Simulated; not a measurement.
# Calculated records

LaC2 (I4/mmm): electron–phonon coupling and resistivity. Symmetry: I4/mmm, No. 139, tetragonal system. The conventional cell has a = 3.892 Å, b = 3.892 Å, c = 6.530 Å, α = 90.00°, β = 90.00°, γ = 90.00°. Nearest to La lie 10 C at 2.62 to 2.83 Å. C has 1 C at 1.29 Å and 5 La at 2.62 to 2.83 Å nearest. Farther neighbours are not listed. The calculation used DFT PBEsol, scalar-relativistic, plane waves, PAW, with cutoff 420 eV, 9×9×9 k-mesh, Methfessel-Paxton occupations, smearing width 0.2 eV, 16×16×16 scattering mesh, 3×3×3 q-mesh in one of its runs. The run is PBEsol, q 3×3×3, k 9×9×9, scattering 16×16×16, the coupling constant λ is 0.473 and the log mean phonon energy ħω_log is 21.2 meV. The states at the Fermi level are 0.497 states/eV/spin/cell and the resistivity at 300 K is 18.9, 18.9, 11.8 μΩ cm (xx, yy, zz). The Drude plasma energy is 5.26, 5.26, 6.33 eV (xx, yy, zz). The resistivity times mean free path is 14.7, 14.7, 10.0 × 10⁻¹⁶ Ω m² (xx, yy, zz), the Hall coefficient at 300 K is -31, -31, -23 (field along x, y, z) × 10⁻¹¹ m³/C and the change between its two finest scattering meshes is λ 1 %, resistivity at 300 K 10 %. The time of that run is 5.2 min. It took 8 runs, 11 min in all on 8 threads of Arm Neoverse V2, shared host (the runs of this entry). On the last rung that gave a resistivity at the base settings (q 3×3×3, k 9×9×9, scattering 16×16×16), LaC2 (I4/mmm) has λ = 0.47 and a phonon-limited resistivity of 16.5 μΩ cm at 300 K. The coupling constant from the curve is λ = 0.47; modes below 16.8 meV give half. By the run's own test, which takes the component that moves most, the resistivity at 300 K moves by 10 % between its two finest scattering meshes, so it is not converged. In the run quoted no mode is imaginary at the wavevectors of the 3×3×3 mesh; another run of the session found or stopped at an imaginary mode. A coarser run stopped at an imaginary mode, so the soft modes hang on the meshes. Only scattering by harmonic phonons counts; impurities, grain boundaries and thermal expansion are left out.

```
La C
1.0
    -1.94589    1.94589    3.26488
     1.94589   -1.94589    3.26488
     1.94589    1.94589   -3.26488
La C
1 2
Direct
  0.00000 0.00000 0.00000
  0.40094 0.40094 0.00000
  0.59906 0.59906 0.00000
```

[Logs are printed without paths, hosts, clocks, repeated set-up lines and the standing remarks that a program may print on its own settings, such as how far it seeks lower states.]

[Hosts, paths, dates, database ids (printed as entryN), source tags and the programs' standing remarks are cut or masked in the printed files.]
